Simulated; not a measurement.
# Ni2Ge: spectral function in the small cell's zone

How much of the parent's band structure survives the superstructure in Ni2Ge?

Calculated with an electronic-structure code; DFT, r2SCAN, plane-wave PAW, default files, scalar-relativistic.

### Step 1. Set-up

The structure is hexagonal, space group P6_3/mmc (No. 194). The conventional cell has a = 3.980 Å, b = 3.980 Å, c = 5.024 Å, α = 90.00°, β = 90.00°, γ = 120.00°. Ge has 11 Ni at 2.30 to 2.62 Å nearest. Nearest to Ni lie 8 Ni at 2.51 to 2.62 Å and 6 Ge at 2.62 Å. Nearest to Ni lie 5 Ge at 2.30 to 2.51 Å and 6 Ni at 2.62 Å. Farther neighbours are not listed.

As a file:

```cif
data_structure
_symmetry_space_group_name_H-M 'P 1'
_symmetry_Int_Tables_number 1
_cell_length_a 3.9798
_cell_length_b 3.9798
_cell_length_c 5.0239
_cell_angle_alpha 90.000
_cell_angle_beta 90.000
_cell_angle_gamma 120.000
_cell_volume 68.91
loop_
_atom_site_label
_atom_site_type_symbol
_atom_site_fract_x
_atom_site_fract_y
_atom_site_fract_z
_atom_site_occupancy
Ge1 Ge 0.33333 0.66667 0.25000 1
Ge2 Ge 0.66667 0.33333 0.75000 1
Ni3 Ni 0.00000 0.00000 0.50000 1
Ni4 Ni 0.00000 0.00000 0.00000 1
Ni5 Ni 0.33333 0.66667 0.75000 1
Ni6 Ni 0.66667 0.33333 0.25000 1
```

### Step 2. Unfolding onto the small cell

The supercell folds the bands of 2 small cells together. Projecting each state on the small cell's wave vectors undoes that and gives the initial-state part of what angle-resolved photoemission maps, without matrix elements.

Input file input.yaml:

```yaml
crystal:
  lattice:
    - [3.9798102787, 0.0, 0.0]
    - [-1.9899051393, 3.4466168036, 0.0]
    - [0.0, 0.0, 5.02387811]
  atoms:
    - { symbol: Ge, position: [0.3333333333, 0.6666666667, 0.25] }
    - { symbol: Ge, position: [0.6666666667, 0.3333333333, 0.75] }
    - { symbol: Ni, position: [0.0, 0.0, 0.5], spin: 1.0 }
    - { symbol: Ni, position: [0.0, 0.0, 0.0], spin: 1.0 }
    - { symbol: Ni, position: [0.3333333333, 0.6666666667, 0.75], spin: 1.0 }
    - { symbol: Ni, position: [0.6666666667, 0.3333333333, 0.25], spin: 1.0 }
magnetization:
  spin_polarized: true
kpoints:
  mp_grid: { grid: [12, 12, 8] }
  band_path:
    path:
      - [[0.0, 0.0, 0.0], [0.5, 0.0, 0.0], [0.333333, 0.333333, 0.0], [0.0, 0.0, 0.0], [0.0, 0.0, 0.5], [0.5, 0.0, 0.5], [0.333333, 0.333333, 0.5], [0.0, 0.0, 0.5]]
      - [[0.5, 0.0, 0.5], [0.5, 0.0, 0.0]]
      - [[0.333333, 0.333333, 0.5], [0.333333, 0.333333, 0.0]]
    npoints: 5
scf:
  occupations: { method: fermi_dirac, width: 0.05 }
  n_extra_bands: 10
hamiltonian:
  xc: r2scan
  pseudopotentials: { kind: paw }
output:
  forces: true
  stress: true
  dos:
    projected: true
    de: 0.05
    e_range: [-30, 12]
    nscf_kmesh: { grid: [18, 18, 10] }
  fatbands: true
  eigenstates:
    kpoints:
      - [0.0, 0.0, 0.0]
      - [0.05, 0.0, 0.0]
      - [0.1, 0.0, 0.0]
      - [0.15, 0.0, 0.0]
      - [0.2, 0.0, 0.0]
      - [0.25, 0.0, 0.0]
      # [... 33 more points ...]
      - [0.0, 0.0, -0.14285714]
      - [0.0, 0.0, -0.07142857]
    e_range: [-9.0, 4.0]
    unfold: { supercell_matrix: [[1, 0, 0], [0, 1, 0], [0, 0, 2]] }
```

The run is started by

```console
$ dft run input.yaml --threads 4 --pin off --max-ram 10240MiB --backend cpu --events-out ev --progress --plain --runs-dir out
```

Numbers of over 12 decimals in the logs are rounded to 6 here.

The log of the run:

```text
Warning: the band count 60 (scf.n_extra_bands) hosts the net moment |M| = 4.0000 μB (N_el = 100) but caps the reachable moment at 2·n_bands − N_el = 20.0000 μB, below the 63 bands that the automatic rule leaves for it — a moment growing past the seed, or the majority channel's smearing tail, pins there with fewer empty majority states than that count leaves; raise or omit scf.n_extra_bands unless the cap is intended
scf.n_extra_bands = 10 over 50 filled bands (N_el = 100.0): the run solves 60 bands
Engine: dft, x86_64-unknown-linux-gnu
Pseudopotentials: kind: paw
Pseudopotential: Ge, paw, valence charge 14, recommended cutoff 500 eV (meta_gga), Ge.paw
Pseudopotential: Ni, paw, valence charge 18, recommended cutoff 500 eV (meta_gga), Ni.paw
Functional definition: r2SCAN
  parameter k0 = 0.174
  parameter k1 = 0.065
  parameter a1 = 4.9479
  exchange = r2scan_x(k0 = k0, k1 = k1, a1 = a1)
  correlation = r2scan_c
Crystal: 6 atoms, lattice volume = 68.912 Å³
Basis set: ecut = 500 eV, 1789 PW (Γ), exchange–correlation on 120×120×160 points (64 copies of the dense FFT grid, shifted against one another)
Bands: 60, of which v1, the nominal top of the filled ones, is band 50 counted from 1 (49 counted from 0)
Symmetry: 24 space group operations
Space group: P63/mmc (ITA 194), of the structure as read, at distance tolerance 4.1e-5 Å
Magnetic group: BNS 194.263 (UNI 1493), of the structure as read, at distance tolerance 4.1e-5 Å
k-points: 95 of 1152
Non-local potential: Ge, projectors of the file, l = 0: 2, l = 1: 2, l = 2: 3, l = 3: 1
Non-local potential: Ni, projectors of the file, l = 0: 3, l = 1: 2, l = 2: 3, l = 3: 1
PAW form: soft (Blöchl's): semilocal exchange-correlation on the pseudo side does not see the compensation charge
PAW frozen core: Ge, regenerated for the run's functional (the file was generated under x = pbe(κ = 0.804, μ = 0.219515), c = pbe(β = 0.066725))
PAW frozen core: Ni, regenerated for the run's functional (the file was generated under x = pbe(κ = 0.804, μ = 0.219515), c = pbe(β = 0.066725))
PAW one-centre angular grid: Ge, 590 points (default); XC on 160 Gauss nodes
PAW one-centre angular grid: Ni, 590 points (default); XC on 160 Gauss nodes
Initial density: superposition of atomic densities (chi_scale 0.1, normalization cell)
Starting moments: Σ|m| = 4 μB on 4 of 6 sites
Initial wavefunctions: pseudopotential atomic-orbital guess
Functional: x = r2scan, c = r2scan; τ floored in thin density (d = 2e-4 eV/Å³)
iter 1 solved again at ethr=4.97e-4 eV; its pass at ethr=3.10e-3 eV (dr2=4.97e-1 eV) is discarded
SCF iter   1: F=—  HF=-31981.017120 eV  |F-HF|=—  |Δ(HF+E_count)|=         —  Δρ=4.34e-2 (↑2.92e-2 ↓4.34e-2)  dr2=6.27e-1  dr2_τ=3.00e-2  dr2_m=6.11e-1  M=2.254 μB ∫|m|=2.924 μB  β_m=0.69  ethr=4.97e-4  ⟨swp⟩=4.3  Hψ=60589  notcnv=0
Mixer restart at iter 1: flushing history
eigensolver tolerance schedule calibrated: the retry pair's looser diagonalisation under-reported the residual by θ = 0.21 (0.26/decade); ethr = c·dr2/N_el runs at the constant in force after the calibration composes with the one it found (an armed cap, an earlier calibration), c = 1.5e-2
preconditioner: auto → Kerker (q_TF=auto, 2.903 Å⁻¹)  [metal: Δε(μ)=0.002 eV  Ē_g=14.398 eV  σ=0.050 eV  W_gap=0.01  n_scr=22 (ndim 8)  ℏωp=36.9 eV  f_vac=0.000  D(μ)=3.79/eV (n_scr^D=34)]
spin=Collinear: Kerker preconditioning applied to the charge; magnetization (m = ρ↑ − ρ↓) channel mixes plain (no charge-response kernel on spin).
SCF iter   2: F=—  HF=-31981.999983 eV  |F-HF|=—  |Δ(HF+E_count)|=   9.83e-1  Δρ=2.77e-2 (↑1.40e-2 ↓2.77e-2)  dr2=6.91e-1  dr2_τ=4.53e-3  dr2_m=9.86e-2  M=2.120 μB ∫|m|=2.801 μB  β_m=1.00  ethr=9.27e-5  ⟨swp⟩=5.2  Hψ=35329  notcnv=0  defer=344  κ⁻¹=1.0e0(r=1)
SCF iter   3: F=—  HF=-31984.611721 eV  |F-HF|=—  |Δ(HF+E_count)|=    2.61e0  Δρ=2.89e-2 (↑1.31e-2 ↓2.89e-2)  dr2=1.01e0  dr2_τ=1.83e-3  dr2_m=6.03e-2  M=1.781 μB ∫|m|=2.498 μB  β_m=1.00  ethr=9.27e-5  ⟨swp⟩=3.2  Hψ=23745  notcnv=0  defer=534  κ⁻¹=1.3e-1(r=2)
SCF iter   4: F=—  HF=-31982.246121 eV  |F-HF|=—  |Δ(HF+E_count)|=    2.37e0  Δρ=4.03e-2 (↑1.61e-2 ↓4.03e-2)  dr2=1.51e0  dr2_τ=2.82e-3  dr2_m=1.38e-1  M=2.070 μB ∫|m|=2.832 μB  β_m=1.00  ethr=9.27e-5  ⟨swp⟩=3.0  Hψ=23760  notcnv=0  defer=537  κ⁻¹=4.0e-2(r=3)
SCF iter   5: F=—  HF=-31987.973936 eV  |F-HF|=—  |Δ(HF+E_count)|=    5.73e0  Δρ=6.75e-3 (↑6.75e-3 ↓6.61e-3)  dr2=1.67e-1  dr2_τ=4.29e-4  dr2_m=2.50e-3  M=1.039 μB ∫|m|=1.452 μB  β_m=1.00  ethr=9.27e-5  ⟨swp⟩=4.4  Hψ=30149  notcnv=0  defer=544  κ⁻¹=1.7e-3(r=4)
SCF iter   6: F=—  HF=-31988.201213 eV  |F-HF|=—  |Δ(HF+E_count)|=         —  Δρ=1.44e-2 (↑1.44e-2 ↓6.93e-3)  dr2=4.43e-2  dr2_τ=3.85e-4  dr2_m=5.33e-2  M=0.505 μB ∫|m|=0.658 μB  β_m=0.82  ethr=2.47e-5  ⟨swp⟩=3.0  Hψ=25309  notcnv=0  defer=565
Mixer restart at iter 6: flushing history
SCF iter   7: F=—  HF=-31988.225305 eV  |F-HF|=—  |Δ(HF+E_count)|=   2.41e-2  Δρ=8.29e-3 (↑8.29e-3 ↓3.57e-3)  dr2=2.65e-2  dr2_τ=2.09e-4  dr2_m=1.04e-2  M=0.445 μB ∫|m|=0.585 μB  β_m=1.00  ethr=6.55e-6  ⟨swp⟩=2.0  Hψ=22135  notcnv=0  defer=569  κ⁻¹=1.0e0(r=1)
SCF iter   8: F=—  HF=-31988.299721 eV  |F-HF|=—  |Δ(HF+E_count)|=   7.44e-2  Δρ=4.58e-3 (↑4.58e-3 ↓2.15e-3)  dr2=1.41e-2  dr2_τ=6.19e-5  dr2_m=1.55e-3  M=0.350 μB ∫|m|=0.456 μB  β_m=1.00  ethr=3.92e-6  ⟨swp⟩=2.2  Hψ=22283  notcnv=0  defer=569  κ⁻¹=4.7e-2(r=2)
SCF iter   9: F=—  HF=-31988.343651 eV  |F-HF|=—  |Δ(HF+E_count)|=   4.39e-2  Δρ=2.74e-3 (↑2.74e-3 ↓8.33e-4)  dr2=4.86e-3  dr2_τ=3.36e-5  dr2_m=1.16e-3  M=0.248 μB ∫|m|=0.316 μB  β_m=1.00  ethr=2.09e-6  ⟨swp⟩=2.5  Hψ=22747  notcnv=0  defer=569  κ⁻¹=2.0e-2(r=3)
SCF iter  10: F=—  HF=-31988.344801 eV  |F-HF|=—  |Δ(HF+E_count)|=   1.15e-3  Δρ=1.43e-3 (↑1.43e-3 ↓6.35e-4)  dr2=1.52e-3  dr2_τ=5.67e-6  dr2_m=3.48e-4  M=0.211 μB ∫|m|=0.269 μB  β_m=1.00  ethr=7.19e-7  ⟨swp⟩=2.0  Hψ=20934  notcnv=0  defer=569  κ⁻¹=1.0e-2(r=4)
SCF iter  11: F=—  HF=-31988.351151 eV  |F-HF|=—  |Δ(HF+E_count)|=   6.35e-3  Δρ=6.84e-4 (↑6.83e-4 ↓6.84e-4)  dr2=9.56e-5  dr2_τ=9.66e-7  dr2_m=2.40e-4  M=0.161 μB ∫|m|=0.202 μB  β_m=1.00  ethr=2.25e-7  ⟨swp⟩=2.5  Hψ=21544  notcnv=0  defer=569  κ⁻¹=1.5e-3(r=5)
SCF iter  12: F=—  HF=-31988.354096 eV  |F-HF|=—  |Δ(HF+E_count)|=   2.94e-3  Δρ=7.73e-4 (↑6.57e-4 ↓7.73e-4)  dr2=6.15e-5  dr2_τ=9.53e-7  dr2_m=2.90e-4  M=0.135 μB ∫|m|=0.169 μB  β_m=1.00  ethr=1.41e-8  ⟨swp⟩=3.0  Hψ=29085  notcnv=0  defer=566  κ⁻¹=2.1e-4(r=6)
SCF iter  13: F=—  HF=-31988.356626 eV  |F-HF|=—  |Δ(HF+E_count)|=   2.53e-3  Δρ=5.57e-4 (↑5.57e-4 ↓5.13e-4)  dr2=9.75e-6  dr2_τ=4.77e-7  dr2_m=1.77e-4  M=0.092 μB ∫|m|=0.115 μB  β_m=1.00  ethr=9.10e-9  ⟨swp⟩=3.0  Hψ=30428  notcnv=0  defer=566  κ⁻¹=5.6e-5(r=7)
SCF iter  14: F=—  HF=-31988.357501 eV  |F-HF|=—  |Δ(HF+E_count)|=   8.75e-4  Δρ=2.97e-4 (↑2.45e-4 ↓2.97e-4)  dr2=2.60e-6  dr2_τ=1.03e-7  dr2_m=4.58e-5  M=0.059 μB ∫|m|=0.073 μB  β_m=1.00  ethr=1.44e-9  ⟨swp⟩=3.1  Hψ=30857  notcnv=0  defer=566  κ⁻¹=2.2e-5(r=8)
SCF iter  15: F=—  HF=-31988.357808 eV  |F-HF|=—  |Δ(HF+E_count)|=   3.08e-4  Δρ=1.85e-4 (↑1.85e-4 ↓1.85e-4)  dr2=3.84e-7  dr2_τ=4.96e-8  dr2_m=2.14e-5  M=0.044 μB ∫|m|=0.054 μB  β_m=1.00  ethr=3.85e-10  ⟨swp⟩=3.0  Hψ=30530  notcnv=0  defer=562  κ⁻¹=1.5e-5(r=8)
SCF iter  16: F=—  HF=-31988.358031 eV  |F-HF|=—  |Δ(HF+E_count)|=   2.23e-4  Δρ=1.46e-4 (↑1.30e-4 ↓1.46e-4)  dr2=1.48e-7  dr2_τ=2.51e-8  dr2_m=1.19e-5  M=0.031 μB ∫|m|=0.038 μB  β_m=1.00  ethr=5.68e-11  ⟨swp⟩=4.0  Hψ=38456  notcnv=0  defer=562  κ⁻¹=1.5e-5(r=8)
SCF iter  17: F=—  HF=-31988.358195 eV  |F-HF|=—  |Δ(HF+E_count)|=   1.63e-4  Δρ=6.57e-5 (↑5.38e-5 ↓6.57e-5)  dr2=1.57e-7  dr2_τ=5.64e-9  dr2_m=2.14e-6  M=0.014 μB ∫|m|=0.017 μB  β_m=1.00  ethr=2.19e-11  ⟨swp⟩=4.0  Hψ=39741  notcnv=0  defer=562  κ⁻¹=4.7e-6(r=8)
SCF iter  18: F=—  HF=-31988.358218 eV  |F-HF|=—  |Δ(HF+E_count)|=   2.30e-5  Δρ=4.51e-5 (↑4.51e-5 ↓3.51e-5)  dr2=4.71e-8  dr2_τ=2.07e-9  dr2_m=1.01e-6  M=0.010 μB ∫|m|=0.012 μB  β_m=1.00  ethr=2.19e-11  ⟨swp⟩=3.5  Hψ=30731  notcnv=0  defer=562  κ⁻¹=1.6e-6(r=8)
SCF iter  19: F=—  HF=-31988.358239 eV  |F-HF|=—  |Δ(HF+E_count)|=   2.07e-5  Δρ=1.69e-5 (↑1.69e-5 ↓1.11e-5)  dr2=2.36e-8  dr2_τ=3.37e-10  dr2_m=1.19e-7  M=0.003 μB ∫|m|=0.004 μB  β_m=1.00  ethr=6.97e-12  ⟨swp⟩=4.0  Hψ=39506  notcnv=0  defer=559  κ⁻¹=5.2e-6(r=8)
SCF iter  20: F=—  HF=-31988.358241 eV  |F-HF|=—  |Δ(HF+E_count)|=   2.42e-6  Δρ=4.66e-6 (↑4.66e-6 ↓3.45e-6)  dr2=5.75e-9  dr2_τ=7.61e-11  dr2_m=6.96e-9  M=0.001 μB ∫|m|=0.001 μB  β_m=1.00  ethr=3.49e-12  ⟨swp⟩=4.0  Hψ=35306  notcnv=0  defer=559  κ⁻¹=5.2e-6(r=8)
SCF iter  21: F=—  HF=-31988.358241 eV  |F-HF|=—  |Δ(HF+E_count)|=   1.71e-7  Δρ=3.63e-6 (↑3.63e-6 ↓1.92e-6)  dr2=9.35e-9  dr2_τ=1.42e-11  dr2_m=2.09e-9  M=-0.001 μB ∫|m|=0.001 μB  β_m=1.00  ethr=1.00e-12  ⟨swp⟩=4.0  Hψ=36681  notcnv=0  defer=559  κ⁻¹=3.9e-6(r=8)
SCF iter  22: F=—  HF=-31988.358241 eV  |F-HF|=—  |Δ(HF+E_count)|=   1.64e-7  Δρ=5.38e-6 (↑5.38e-6 ↓2.77e-6)  dr2=7.77e-9  dr2_τ=2.40e-11  dr2_m=9.27e-9  M=-0.001 μB ∫|m|=0.001 μB  β_m=1.00  ethr=1.00e-12  ⟨swp⟩=3.0  Hψ=30107  notcnv=0  defer=559  κ⁻¹=2.1e-5(r=8)
SCF iter  23: F=—  HF=-31988.358241 eV  |F-HF|=—  |Δ(HF+E_count)|=   2.27e-7  Δρ=1.75e-6 (↑1.75e-6 ↓6.37e-7)  dr2=2.55e-9  dr2_τ=3.69e-12  dr2_m=4.55e-10  M=-0.000 μB ∫|m|=0.000 μB  β_m=1.00  ethr=1.00e-12  ⟨swp⟩=3.0  Hψ=30145  notcnv=0  defer=559  κ⁻¹=5.2e-6(r=8)
SCF iter  24: F=-31988.358241 eV  HF=-31988.358241 eV  |F-HF|=2.84e-10  |Δ(HF+E_count)|=   1.48e-8  Δρ=1.04e-6 (↑1.04e-6 ↓7.17e-7)  dr2=1.29e-9  dr2_τ=3.55e-12  dr2_m=2.06e-11  M=-0.000 μB ∫|m|=0.000 μB  ethr=1.00e-12  ⟨swp⟩=7.5  Hψ=51245  notcnv=0
SCF 1 converged in 24 iterations: F = -31988.358241 eV  dr2 = 1.29e-9
  greatest PAW one-centre occupation: 1.002 electrons in one spin orbital (limit 2), on the Ni atom at site 2 (counted from 0), in its partial waves of l = 1
WARN: the starting moments were not kept: the SCF closed with an absolute magnetisation of 4.4e-5 μB, where they sum to 4 μB in size (4 sites). That is at most 0.1 of that sum. Measured as dr2_m measures the in/out step, that magnetisation stands 2.0e-9 eV from none, at or under the dr2_threshold of 1.0e-7 eV: it is no larger than a step whose dr2_m would equal this threshold. The system may hold no moment; this SCF  [...]
this state was not tested for a lower state beside it, because the mixer in use, unlike msr1, does not test its closes by its own steps (another_mixer; see scf.mixing.algorithm and scf.lower_state_search)
NSCF: frozen V_eff on 48 k-points
NSCF: frozen V_eff on 222 k-points
[...]
SCF converged after 24 iterations
Magnetization: -0.0000 μB (50.0000 up, 50.0000 down)
Absolute magnetization: 0.0000 μB (∫|ρ↑−ρ↓|, with the PAW one-centre terms)
Spin contamination: 0.0000 ħ² per cell (⟨S²⟩ above its minimum at these occupations)
Per-site moments (μB) at R_I (Å): [(-5.573669312076833e-7, 0.947820), (-5.573669315895395e-7, 0.947820), (-1.7997758811955613e-5, 1.036175), (-1.7997758811889717e-5, 1.036175), (-1.0009469150484815e-6, 0.947820), (-1.0009469154964969e-6, 0.947820)]
Free energy (F): -31988.358241 eV
Harris-Foulkes:  -31988.358241 eV  (|F-HF|=2.84e-10)
Internal energy: -31988.328496 eV  (E = F + TS)
E sigma→0 (E₀):  -31988.343368 eV
Entropy (-TS):   -0.029745 eV (-4.958 meV/atom)
Fermi energy:    18.082083 eV
--- Per-component energies (eV) ---
  E_band       = -1297.982036
  E_kinetic    = 1367.391145
  E_local      = -17829.747302  (includes V_loc(G=0)·N_el)
  E_nonlocal   = 3425.742806
  E_hartree    = 7620.557315
  E_xc         = -455.860496
  E_vxc        = -607.994114  (∫ρ·V_xc dr)
  E_paw        = -10668.720138  (= ΣΔE_a)
  E_vpaw       = -2937.194782  (= ΣTr[D̂ρ^β])
  E_aug_tail   = 0.000957  (compensation charges beyond the density's cutoff)
  E_vtau       = 42.702700  (kinetic-family band-sum trace: ∫τ·v_τ [+ j·A + Jᵃ·Aᵃ] dr)
  E_ewald      = -15444.320977
  E_core_change = -3.371806  (= ΣΔE_core)
  E_smearing   = -0.029745  (= −TS)
  E_closure    = -0.000000  (closes the sum)
  Σ components = -31988.358241   (vs F -31988.358241, Δ=0.00e0)
--- Forces (eV/Å), atoms counted from 1 ---
  atom   1  Ge    -0.00000000    -0.00000000     0.00000000
  atom   2  Ge     0.00000000     0.00000000     0.00000000
  atom   3  Ni     0.00000000    -0.00000000     0.00000000
  atom   4  Ni     0.00000000    -0.00000000     0.00000000
  atom   5  Ni     0.00000000    -0.00000000     0.00000000
  atom   6  Ni    -0.00000000     0.00000000     0.00000000
  max |Σ_I F_I| component: 1.85e-17 eV/Å
--- Stress (GPa, compression-positive) ---
        0.110929       0.000000       0.000000
        0.000000       0.110929       0.000000
        0.000000       0.000000       0.767264
  P = ⅓ Tr σ = 0.3297 GPa (3.297 kbar)
--- Band table (eV; the first three rows and the last of 190) ---
  k-point 0 ↑: bands = [... 46 lower, 17.4693, 17.4693, 18.2022, 20.5122, 20.8741, 20.8741, 21.0637, 21.0637, ... 6 higher]
  k-point 1 ↑: bands = [... 46 lower, 17.4256, 17.4256, 18.3394, 20.5587, 20.9084, 20.9084, 21.0614, 21.1678, ... 6 higher]
  k-point 2 ↑: bands = [... 46 lower, 17.2999, 17.2999, 18.7970, 20.4913, 20.7813, 21.0126, 21.0126, 21.4467, ... 6 higher]
  k-point 94 ↓: bands = [... 46 lower, 16.9344, 16.9344, 16.9488, 16.9488, 17.8524, 17.8524, 23.6332, 23.6332, ... 6 higher]
```

Elapsed: 76 s, on 4 threads of Intel Xeon Platinum 8488C (Sapphire Rapids), shared host; peak memory 1.4 GiB.

This step gave:

```yaml
free_energy: -31988.3582 eV
energy_at_zero_smearing: -31988.3434 eV
smearing_term_ts: 0.02975 eV
fermi_energy: 18.08 eV
symmetry_operations: 24
pressure: 0.3297 GPa
zero_of_energy: Fermi level
share_of_occupied_states_in_no_projected_shell: 0.0101 of the occupied states in the window
dos_at_the_fermi_level: 3.582 states/eV/cell
```

A(k,E), total, spin up over k along the path and E. Zero: Fermi level.

Ten even steps from '0' (0.01 eV⁻¹) to '9' (5.47 eV⁻¹), each cell a mean:
```
310000000001013310011101200000
101000000000011001110000122110
020000000100020001100000100123
010000000000110000010000012233
001000000000200000002111000003
002100000002100000000123310121
334633211135333221123333333322
765699877885677768986654455421
445434567654444455443334444456
223455554433222111001222466677
112344455543111112221111123235
454322422344554444445555542441
522223001111235321112333344112
110122111000011122332010125544
223200100101222235531112212331
111000011012211110011111020013
001000000011000000001000200000
000100000010000000001222000000
000011110200000000000000001100
000000012000000000000000000000
000000000000000000000000000000
000000000000000000000000000000
```
Columns: k along the path (Å⁻¹) from 0 to 5.18; rows upwards: E (eV) from -8.69 to 2.69.

A(k,E), total, spin dn over k along the path and E. Zero: Fermi level.

Ten even steps from '0' (0.01 eV⁻¹) to '9' (5.47 eV⁻¹), each cell a mean:
```
310000000001013310011101200000
101000000000011001110000122110
020000000100020001100000100123
010000000000110000010000012233
001000000000200000002111000003
002100000002100000000123310121
334633211135333221123333333322
765699877885677768986654455421
445434567654444455443334444456
223455554433222111001222466677
112344455543111112221111123235
454322422344554444445555542441
522223001111235321112333344112
110122111000011122332010125544
223200100101222235531112212331
111000011012211110011111020013
001000000011000000001000200000
000100000010000000001222000000
000011110200000000000000001100
000000012000000000000000000000
000000000000000000000000000000
000000000000000000000000000000
```
Columns: k along the path (Å⁻¹) from 0 to 5.18; rows upwards: E (eV) from -8.69 to 2.69.

Electronic bands along the path, in eV, zero at the Fermi level; # counts the bands kept:

```
          point  up #23  up #24  up #25  up #26  down #23  down #24  down #25  down #26
              Γ    0.13    2.44    2.80    2.80      0.13      2.44      2.80      2.80
0.40 of the way   -0.03    0.05    0.53    2.13     -0.03      0.05      0.53      2.13
              M   -1.04   -0.65   -0.54    0.80     -1.04     -0.65     -0.54      0.80
0.40 of the way   -1.08   -0.55   -0.38    0.90     -1.08     -0.55     -0.38      0.90
              K   -1.10   -0.55    0.48    0.48     -1.10     -0.55      0.48      0.48
0.40 of the way   -0.84   -0.61   -0.13    1.97     -0.84     -0.61     -0.13      1.97
              Γ    0.13    2.44    2.80    2.80      0.13      2.44      2.80      2.80
0.40 of the way    0.51    2.59    2.64    2.89      0.51      2.59      2.64      2.89
              A    1.65    1.65    3.36    3.36      1.65      1.65      3.36      3.36
0.40 of the way    0.62    0.62    1.92    1.92      0.62      0.62      1.92      1.92
              L   -0.87   -0.87    0.93    0.93     -0.87     -0.87      0.93      0.93
0.60 of the way   -0.89   -0.89    0.00    0.00     -0.89     -0.89      0.00      0.00
              H   -1.12   -1.12   -0.22   -0.22     -1.12     -1.12     -0.22     -0.22
0.40 of the way   -0.12   -0.12    0.15    0.15     -0.12     -0.12      0.15      0.15
              A    1.65    1.65    3.36    3.36      1.65      1.65      3.36      3.36
      jump to L   -0.87   -0.87    0.93    0.93     -0.87     -0.87      0.93      0.93
0.40 of the way   -0.87   -0.78   -0.05    2.06     -0.87     -0.78     -0.05      2.06
              M   -1.04   -0.65   -0.54    0.80     -1.04     -0.65     -0.54      0.80
      jump to H   -1.12   -1.12   -0.22   -0.22     -1.12     -1.12     -0.22     -0.22
0.40 of the way   -1.10   -0.78   -0.12   -0.12     -1.10     -0.78     -0.12     -0.12
              K   -1.10   -0.55    0.48    0.48     -1.10     -0.55      0.48      0.48
```

Of the projections kept (Ge s, Ge p, Ni s, Ni d, not projected), the largest for each band there; the rest of the weight can lie on other orbitals:

```csv
point,up #23,up #24,up #25,up #26,down #23,down #24,down #25,down #26
Γ,Ni d 0.89,Ni s 0.52,Ge p 0.54,Ge p 0.54,Ni d 0.89,Ni s 0.52,Ge p 0.54,Ge p 0.54
M,Ni d 0.74,Ni d 1.00,Ni d 0.99,Ni d 0.60,Ni d 0.74,Ni d 1.00,Ni d 0.99,Ni d 0.60
K,Ni d 0.98,Ni d 0.99,Ni d 0.59,Ni d 0.59,Ni d 0.98,Ni d 0.99,Ni d 0.59,Ni d 0.59
Γ,Ni d 0.89,Ni s 0.52,Ge p 0.54,Ge p 0.54,Ni d 0.89,Ni s 0.52,Ge p 0.54,Ge p 0.54
A,Ge s 0.40,Ge s 0.40,Ge p 0.61,Ge p 0.61,Ge s 0.40,Ge s 0.40,Ge p 0.61,Ge p 0.61
L,Ni d 0.89,Ni d 0.89,Ni d 0.55,Ni d 0.55,Ni d 0.89,Ni d 0.89,Ni d 0.55,Ni d 0.55
```

(Part 1 of 2 ends here.)

[Logs are printed without paths, hosts, clocks, repeated set-up lines and the standing remarks that a program may print on its own settings, such as how far it seeks lower states.]

[Hosts, paths, dates, database ids (printed as entryN), source tags and the programs' standing remarks are cut or masked in the printed files.]

[Maps of the electrostatic potential energy from the program leave out the sawtooth potential of an applied field or a dipole correction, so their vacuum need not be flat; work functions include it.]
